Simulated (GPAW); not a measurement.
# NiO2 (P-3m1): G0W0 with GPAW, start to end, part 2 of 2

How does a plane-wave GW calculation on NiO2 (P-3m1) run from the first input to the gap?

GPAW 26.7.0; LDA and many-body steps on it, plane waves. Known limits of the many-body steps: not at the basis limit; no spin polarisation; d states lean on the start; coarse k mesh.

So far. Step 3 (Bands along the symmetry lines): The gap is 1.007 eV, +0.051 eV from the run before at this level. Step 4 (Empty states on the mesh, 6×6×4 mesh, 153 bands): On this mesh the gap is 0.997 eV. The earlier step found 0.956 eV, so this mesh misses an edge.

### Step 5. Screening and self-energy, 6×6×4 mesh, 66 bands, screening to 96 eV

Now the one-shot GW correction: screening in the RPA, then the self-energy of the levels asked for.

This step: G0W0 on LDA, plane waves, PAW.

run.py

```python
import json
import numpy as np
from gpaw.mpi import world
from gpaw.response.g0w0 import G0W0

gw = G0W0('full.gpw',
    filename='gw',
    kpts=[0, 6, 12],
    bands=(12, 16),
    ecut=96,
    nbands=66,
    integrate_gamma='WS',
    ppa=True)
gw.calculate()
res = {mode: {k: v for k, v in r.items() if k != 'sigma_eskwn'}
       for mode, r in gw.all_results.items()}

if world.rank == 0:
    with open('result.json', 'w') as f:
        json.dump(res, f, default=lambda x: x.tolist())
```

On the command line:

```sh
> mpirun -n 4 gpaw python run.py
```

Numbers of over 12 decimals in the logs are rounded to 6 here.

The log of the run:

```text
Using integrator: PointIntegrator
FrequencyGridDescriptor(from 0.000+0.000j to 0.000+27.211j eV, 2 points)
Nonperiodic BCs:  [False False False]
Using integrator: PointIntegrator
FrequencyGridDescriptor(from 0.000+0.000j to 0.000+27.211j eV, 2 points)
Nonperiodic BCs:  [False False False]
  ___  _ _ _
 |   || | | |
 | | || | | |
 |__ ||_____|
 |___|

BZ k-points: Symmetries present (total): 12

  [... matrices ...]
144 k-points: 6 x 6 x 4 Monkhorst-Pack grid + [1/12,1/12,1/8]
24 k-points in the irreducible part of the Brillouin zone
       k-points in crystal coordinates                weights
   0:     0.00000000    0.00000000    0.00000000          1/144
   1:     0.00000000    0.00000000    0.25000000          2/144
   2:     0.00000000    0.00000000    0.50000000          1/144
   3:     0.16666667    0.00000000   -0.25000000          6/144
   4:     0.16666667    0.00000000    0.00000000          6/144
   5:     0.16666667    0.00000000    0.25000000          6/144
   6:     0.16666667    0.00000000    0.50000000          6/144
   7:     0.33333333   -0.16666667    0.00000000          6/144
   8:     0.33333333   -0.16666667    0.25000000         12/144
   9:     0.33333333   -0.16666667    0.50000000          6/144
          ...
  23:     0.50000000    0.50000000    0.50000000          3/144

Distributing spins, k-points and bands (1 x 3 x 4) over 4 processes
Number of blocks: 1

Quasi particle states:
k-points (IBZ indices): [0, 6, 12]
Band range: (12, 16)
  [... matrices ...]
Computational parameters:
Plane wave cut-off: 96 eV
Number of bands: 66
Coulomb cutoff: None
Broadening: 0.1 eV

fxc modes: GW
Kernel: RPA
Using Godby-Needs plasmon-pole approximation:
  Fitting energy: i*E0, E0 = 1.000 Hartree
Summing all q:

Calculating screened Coulomb potential
No Coulomb truncation
FrequencyGridDescriptor(from 0.000+0.000j to 0.000+27.211j eV, 2 points)
Removing empty qpoint cache files...

Calculating chi0 body with:
    Ground state adapter containing:
    Number of spins: 1
    Number of kpoints: 144
    Number of irreducible kpoints: 24
    Number of completely occupied states: 14
    Number of partially occupied states: 14
    Occupied states memory: 1.4765625 M / cpu

    Linear response parametrization:
    q_c: [1.3877787807814457e-17, 1.3877787807814457e-17, 0.0]
    Number of frequency points: 2
    Planewave cutoff: 96.0
    Number of bands: 66
    Number of planewaves: 67
    Broadening (eta): 1e-06
    comm.size: 4
    kncomm.size: 4
    blockcomm.size: 1

    Memory estimate of potentially large arrays:
        chi0_wGG: 0.136993 M / cpu
Integrating chi0 body.

Symmetries of q_c:
    Direct symmetries (Uq -> q): 12
    Indirect symmetries (TUq -> q): 0
In total 12 allowed symmetries.

  [... matrices ...]
24 groups of equivalent kpoints. 83.333333% reduction.

Integral kind: response function
Integrating chi0 head and wings.

Symmetries of q_c:
    Direct symmetries (Uq -> q): 12
    Indirect symmetries (TUq -> q): 0
In total 12 allowed symmetries.

  [... matrices ...]
24 groups of equivalent kpoints. 83.333333% reduction.

Integral kind: response function wings

Calculating chi0 body with:
    Ground state adapter containing:
    Number of spins: 1
    Number of kpoints: 144
    Number of irreducible kpoints: 24
    Number of completely occupied states: 14
    Number of partially occupied states: 14
[... the further q-points ...]

Results:
f:      Occupation numbers
eps:     KS-eigenvalues [eV]
vxc:     KS vxc [eV]
exx:     Exact exchange [eV]
sigma:   Self-energies [eV]
dsigma:  Self-energy derivatives
Z:       Renormalization factors
qp:      QP-energies [eV]

k-point 0 (0): (0.000, 0.000, 0.000)                GW
band       f     eps     vxc     exx   sigma  dsigma       Z      qp
                                                                   GW
  12   1.000   1.999 -21.195 -25.305   4.747  -0.389   0.720   2.458
  13   1.000   2.437 -32.900 -40.900   8.552  -0.449   0.690   2.819
  14   0.000   5.021 -31.353 -26.620  -2.550  -0.433   0.698   6.545
  15   0.000   5.022 -31.353 -26.618  -2.552  -0.433   0.698   6.545

k-point 1 (6): (0.167, 0.000, 0.500)                GW
band       f     eps     vxc     exx   sigma  dsigma       Z      qp
                                                                   GW
  12   1.000   2.021 -27.840 -33.561   6.361  -0.409   0.710   2.475
  13   1.000   2.835 -31.577 -38.357   7.419  -0.427   0.701   3.283
  14   0.000   4.247 -31.129 -26.814  -2.223  -0.406   0.711   5.735
  15   0.000   4.873 -31.156 -26.188  -2.750  -0.423   0.703   6.431

k-point 2 (12): (0.333, 0.000, 0.250)                GW
band       f     eps     vxc     exx   sigma  dsigma       Z      qp
                                                                   GW
  12   1.000   1.732 -31.943 -39.133   7.849  -0.447   0.691   2.188
  13   1.000   2.370 -30.313 -37.029   7.353  -0.431   0.699   2.815
  14   0.000   3.832 -31.185 -26.918  -2.176  -0.404   0.712   5.322
  15   0.000   4.812 -31.001 -26.039  -2.748  -0.431   0.699   6.360
```

Wall time 49 s (4 MPI ranks of Intel Xeon Platinum 8375C at 2.90GHz (Ice Lake), shared host); peak memory 1.4 GiB; 3.3 min of CPU time.

Numbers from this step:

```yaml
g0w0_gap_on_the_points_computed: 2.039 eV
least_direct_g0w0_gap_on_the_computed_points: 2.453 eV
z_at_the_valence_top: 0.7007
z_at_the_conduction_bottom: 0.7123
starting_gap_on_the_mesh: 0.9972 eV
k_of_the_valence_top: 0.1667, 0, 0.5
k_of_the_conduction_bottom: 0.3333, 0, 0.25
```

The gap on the mesh goes from 1.00 eV to 2.04 eV, a correction of +1.04 eV. The start differs from the 0.96 eV found before because the two sample other k points.

Limits: finite bands, cutoff and mesh; no spin polarisation; d states lean on the start; coarse k mesh. v1 is the top filled band, c1 the lowest empty one. The levels before and after the correction (eV, zero at the valence-band top of each column):

```
           conduction bottom  valence top
Kohn-Sham               1.00         0.00
     G0W0               2.04         0.00
```

```
                       level  energy (eV)
Kohn-Sham   (0.167 0 0.5) v2       -0.814
Kohn-Sham   (0.167 0 0.5) v1        0.000
Kohn-Sham   (0.167 0 0.5) c1        1.412
Kohn-Sham   (0.167 0 0.5) c2        2.038
Kohn-Sham  (0.333 0 0.25) v2       -1.103
Kohn-Sham  (0.333 0 0.25) v1       -0.465
Kohn-Sham  (0.333 0 0.25) c1        0.997
Kohn-Sham  (0.333 0 0.25) c2        1.977
     G0W0   (0.167 0 0.5) v2       -0.808
     G0W0   (0.167 0 0.5) v1        0.000
     G0W0   (0.167 0 0.5) c1        2.453
     G0W0   (0.167 0 0.5) c2        3.148
     G0W0  (0.333 0 0.25) v2       -1.095
     G0W0  (0.333 0 0.25) v1       -0.468
     G0W0  (0.333 0 0.25) c1        2.039
     G0W0  (0.333 0 0.25) c2        3.077
```

### Step 6. Where the time went

Times are wall times on 4 MPI ranks of Intel Xeon Platinum 8375C at 2.90GHz (Ice Lake), shared host, good to a factor of about two.

```
                          step   time  share  memory (GiB)
                  ground state    8 s   11 %          0.67
bands along the symmetry lines  7.1 s   10 %          0.72
      empty states on the mesh  9.5 s   13 %           1.2
     screening and self-energy   49 s   67 %           1.4
```

### Step 7. Results

| Quantity | Value |
| --- | --- |
| LDA gap | 0.96 eV, indirect |
| G0W0 gap on the mesh | 2.04 eV |
| G0W0 gap over the zone (rigid shift) | 2.00 eV |
| GW settings | 6×6×4 mesh, 66 bands, screening to 96 eV, Godby-Needs plasmon pole |
| known limits | not at the basis limit; no spin polarisation; d states lean on the start; coarse k mesh |

What this shows: G0W0 moves the gap on the mesh from 1.00 eV to 2.04 eV (+1.04 eV), with Z of 0.70 and 0.71 at the edges. The mesh misses the band edges by 0.04 eV in all; a rigid shift gives 2.00 eV for the zone. Only 3 of the mesh's irreducible points were corrected, so a valley elsewhere could overtake. The dearest step here is «screening and self-energy». Bands and cutoff are finite, so the gap is not at the basis limit. The miss can reach some tenths of an eV and take either sign; the mesh is an error of its own. These stock PAW sets were not made for GW. In the G0W0 run levels were corrected at 3 k points alone, so a gap called «on the mesh» is the least over those, and an edge elsewhere would be missed. The 6×6×4 mesh is coarse for this cell, which bears on the long-range parts of exchange and screening. The runs have no spin polarisation. For a closed low-spin shell that is the natural state; where a d or f shell is open it is a constraint, and the gap is then not the crystal's own. With d states at the gap, one-shot GW leans hard on its start.

[Paths, hosts, dates, memory and timing lines, banners, echoed tables and standing remarks are left out of the program output.]

[Logs are printed without paths, hosts, clocks, repeated set-up lines and the standing remarks that a program may print on its own settings, such as how far it seeks lower states.]

[Runs of the session that timed out or met a known fault of the program may be left out.]

[Hosts, paths, dates, database ids (printed as entryN), source tags and the programs' standing remarks are cut or masked in the printed files.]
